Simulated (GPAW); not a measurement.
Planning a run of GPAW 26.7.0 on HgS (P3_221). The input:

```python
import json
import numpy as np
from gpaw.mpi import world
from gpaw import GPAW

calc = GPAW('gs.gpw').fixed_density(kpts={'size': (6, 6, 4), 'gamma': True},
    nbands=256,
    convergence={'bands': 220},
    txt='nscf.txt')
calc.write('full.gpw', mode='all')
res = {}
kpts = calc.get_ibz_k_points()
res['kpts'] = kpts
res['eigenvalues'] = [calc.get_eigenvalues(kpt=k) for k in range(len(kpts))]
res['n_electrons'] = calc.get_number_of_electrons()

if world.rank == 0:
    with open('result.json', 'w') as f:
        json.dump(res, f, default=lambda x: x.tolist())
```

```sh
mpirun -n 4 gpaw python run.py
```

The stored states that it reads are on a 6×6×4 mesh. Symmetry: P3_221, No. 154, trigonal system. Conventional cell: a = 4.431 Å, b = 4.431 Å, c = 9.746 Å, α = 90.00°, β = 90.00°, γ = 120.00°. Hg has 2 S at 2.39 Å nearest. Nearest to S lie 2 Hg at 2.39 Å. Farther neighbours and most contacts between anions are not listed.

Estimate wall time and host memory on 4 MPI ranks of Intel Xeon Gold 6455B (Sapphire Rapids), shared host.

It took 3.8 min; on shared hardware allow 1.9 min to 7.6 min. Peak host memory was 1.8 GiB.

[Paths, hosts, dates, memory and timing lines, banners, echoed tables and standing remarks are left out of the program output.]

[Logs are printed without paths, hosts, clocks, repeated set-up lines and the standing remarks that a program may print on its own settings, such as how far it seeks lower states.]

[Runs of the session that timed out or met a known fault of the program may be left out.]

[Hosts, paths, dates, database ids (printed as entryN), source tags and the programs' standing remarks are cut or masked in the printed files.]
